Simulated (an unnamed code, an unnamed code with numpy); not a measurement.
# CuI: band edges against volume, part 4 of 4

How does the volume move the gap of CuI? The cell was relaxed beforehand at this level; its volume lies 11.8 % under that of the starting entry.

unnamed code; DFT LDA, scalar-relativistic, plane waves, PAW.

So far, gap on the ground-state mesh (eV): step 2 (tight relaxation) 1.27; step 8 (curvature at the band edges, V/V0 1.03) 1.18; step 11 (effective masses, V/V0 0.97) 1.36; step 14 (effective masses, V/V0 0.94) 1.46; step 17 (effective masses, V/V0 0.9) 1.61.

**19. Band mesh and path, V/V0 0.85**

Contents of input.yaml:

```yaml
crystal:
  lattice:
    - [3.8915466249, 0.0, 0.0]
    - [-1.9457733125, 3.3701782372, 0.0]
    - [0.0, 0.0, 6.5235039036]
  atoms:
    - { symbol: Cu, position: [0.3333333333, 0.6666666667, 0.0089755021] }
    - { symbol: Cu, position: [0.6666666667, 0.3333333333, 0.5089755021] }
    - { symbol: I, position: [0.3333333333, 0.6666666667, 0.3760244979] }
    - { symbol: I, position: [0.6666666667, 0.3333333333, 0.8760244979] }
kpoints:
  mp_grid: { grid: [9, 9, 4] }
  band_path:
    path:
      - [[0.0, 0.0, 0.0], [0.5, 0.0, 0.0], [0.33333333, 0.33333333, 0.0], [0.0, 0.0, 0.0], [0.0, 0.0, 0.5], [0.5, 0.0, 0.5], [0.33333333, 0.33333333, 0.5], [0.0, 0.0, 0.5]]
      - [[0.5, 0.0, 0.5], [0.5, 0.0, 0.0]]
      - [[0.33333333, 0.33333333, 0.5], [0.33333333, 0.33333333, 0.0]]
    npoints: 8
hamiltonian:
  xc: lda
scf:
  occupations: { method: gaussian, width: 0.01 }
  n_extra_bands: 10
output:
  eigenvalues: true
  boltztrap: { nscf_kmesh: [12, 12, 6] }
checkpoint:
  read: start.run
  write: ck
  compress: false
  write_wavefunctions: false
  write_every: 100000
```

Started as:

```console
dft run input.yaml --threads 4 --pin off --max-ram 8192MiB --backend cpu --events-out ev --progress --plain --runs-dir out
```

Numbers of over 12 decimals in the logs are rounded to 6 here.

Output:

```text
[...]
Crystal: 4 atoms, lattice volume = 85.557 Å³
Basis set: ecut = 420 eV, 1689 PW (Γ)
Bands: 46, of which v1, the nominal top of the filled ones, is band 36 counted from 1 (35 counted from 0)
Symmetry: 12 space group operations
[...]
k-points: 36 of 324 (time reversal used)
[...]
--- Band table (eV; the first three rows and the last of 36) ---
  k-point 0: bands = [... 32 lower, 11.0220, 12.0524, 12.2479, 12.2479, 14.0415, 14.5466, 16.7416, 16.8398, ... 6 higher]
  k-point 1: bands = [... 32 lower, 11.1738, 11.1738, 12.0354, 12.0354, 14.6508, 14.9424, 16.7435, 16.9675, ... 6 higher]
  k-point 2: bands = [... 32 lower, 11.5754, 11.5754, 11.5754, 11.5754, 14.9503, 14.9503, 17.3666, 17.3666, ... 6 higher]
  k-point 35: bands = [... 32 lower, 9.4382, 9.4382, 10.3073, 10.3073, 15.4163, 15.4163, 16.8174, 16.8174, ... 6 higher]
[key lines of the parts left out:]
SCF converged after 3 iterations
Free energy (F): -27823.038889 eV
Fermi energy:    13.144709 eV
```

The job ended after 11 s (4 threads of Arm Neoverse V2, shared host; peak memory 0.47 GiB; 43 s of CPU time).

**20. Curvature at the band edges, V/V0 0.85**

input.yaml, the sections that differ from step 19:

```yaml
kpoints:
  mp_grid: { grid: [9, 9, 4] }
output:
  eigenvalues: true
  eigenstates:
    kpoints:
      - [0.0, 0.0, 0.0]
      - [0.004954871, -0.002477436, 0.0]
      - [0.0, 0.004291044, 0.0]
      - [0.0, 0.0, 0.008305983]
      - [0.003503623, 0.001282415, 0.0]
      - [0.003503623, -0.004786038, 0.0]
      - [0.003503623, -0.001751811, 0.005873217]
      - [0.003503623, -0.001751811, -0.005873217]
      [... 204 more points cut here ...]
# crystal, hamiltonian, scf, checkpoint: as in step 19
```

Output:

```text
[...]
Crystal: 4 atoms, lattice volume = 85.557 Å³
Basis set: ecut = 420 eV, 1689 PW (Γ)
Bands: 46, of which v1, the nominal top of the filled ones, is band 36 counted from 1 (35 counted from 0)
Symmetry: 12 space group operations
[...]
k-points: 36 of 324 (time reversal used)
[...]
--- Band table (eV; the first three rows and the last of 36) ---
  k-point 0: bands = [... 32 lower, 11.0220, 12.0524, 12.2479, 12.2479, 14.0415, 14.5466, 16.7416, 16.8398, ... 6 higher]
  k-point 1: bands = [... 32 lower, 11.1738, 11.1738, 12.0354, 12.0354, 14.6508, 14.9424, 16.7435, 16.9675, ... 6 higher]
  k-point 2: bands = [... 32 lower, 11.5754, 11.5754, 11.5754, 11.5754, 14.9503, 14.9503, 17.3666, 17.3666, ... 6 higher]
  k-point 35: bands = [... 32 lower, 9.4382, 9.4382, 10.3073, 10.3073, 15.4163, 15.4163, 16.8174, 16.8174, ... 6 higher]
[key lines of the parts left out:]
SCF converged after 3 iterations
Free energy (F): -27823.038889 eV
Fermi energy:    13.144709 eV
```

The job ended after 18 s (4 threads; peak memory 0.65 GiB; 70 s of CPU time).

Principal masses from central differences at 0.008 and 0.03 1/Å; none where several bands meet, where no mass tensor could be fitted or where the gap at the point is too small for a parabola. Band extrema:

```csv
band,point,k1,k2,k3,valleys in the zone,degeneracy,E - E_VBM (eV),direct gap there (eV),m1 (m_e),m2 (m_e),m3 (m_e),DOS mass of one valley (m_e),conductivity mass (m_e),non-parabolicity (1/eV)
conduction,Γ,0,0,0,1,1,1.794,1.794,0.124,0.172,0.172,0.154,0.152,-
conduction,"(0,-0.5,0.37)",0,-0.5,0.3675,6,1,2.015,3.715,0.272,0.275,4.75,0.708,0.399,-
conduction,K,0.3333,0.3333,0,2,1,2.231,4.463,0.305,0.496,0.496,0.422,0.41,-
valence,Γ,0,0,0,1,2,0,1.794,-,-,-,-,-,-
```

At V/V0 = 0.85 the gap is 1.79 eV, from Γ to Γ, against 1.61 eV (Γ to Γ) at 0.9.

**21. The series**

This step: DFT LDA, scalar-relativistic, plane waves, PAW (unnamed code with numpy post-processing).

Series, by row:

```
V/V0  pressure (GPa)  gap (eV)  VBM  CBM  electron conductivity mass (m_e)  hole conductivity mass (m_e)
1.06           -2.83     1.096    Γ    Γ                             0.136                           1.1
1.03           -1.54     1.179    Γ    Γ                             0.138                          1.05
0.97            1.85     1.363    Γ    Γ                             0.142                         0.946
0.94            4.08     1.465    Γ    Γ                             0.144                         0.894
 0.9            7.76     1.607    Γ    Γ                             0.148                         0.837
0.85            13.8     1.794    Γ    Γ                             0.152                         0.767
```

Table of gap by pressure:

```
pressure (GPa)  gap (eV)
         -2.83      1.10
         -1.54      1.18
          1.85      1.36
          4.08      1.46
          7.76      1.61
         13.80      1.79
```

**22. Summary of results**

| Item | Value |
| --- | --- |
| V/V0, first and last | 1.06 and 0.85 |
| pressure (GPa), first and last | -2.83 and 13.8 |
| gap (eV), first and last | 1.096 and 1.794 |
| electron conductivity mass (m_e), first and last | 0.136 and 0.152 |
| hole conductivity mass (m_e), first and last | 1.1 and 0.767 |

A parabola through the 4 points from -2.8 to 4.1 GPa with the conduction minimum at Γ gives a gap of 1.27 eV and a slope of 55 meV/GPa at zero pressure. The gap opens with pressure over the whole range. A real crystal may change phase within this range. Semilocal functionals usually give gaps that are too small, and light masses that are too light along with them. Spin–orbit coupling is left out, which can shift and split bands of the heavier elements.

[Launcher and loader lines and one remark on files are left out of these logs.]

[Logs are printed without paths, hosts, clocks, repeated set-up lines and the standing remarks that a program may print on its own settings, such as how far it seeks lower states.]

[Hosts, paths, dates, database ids (printed as entryN), source tags and the programs' standing remarks are cut or masked in the printed files.]
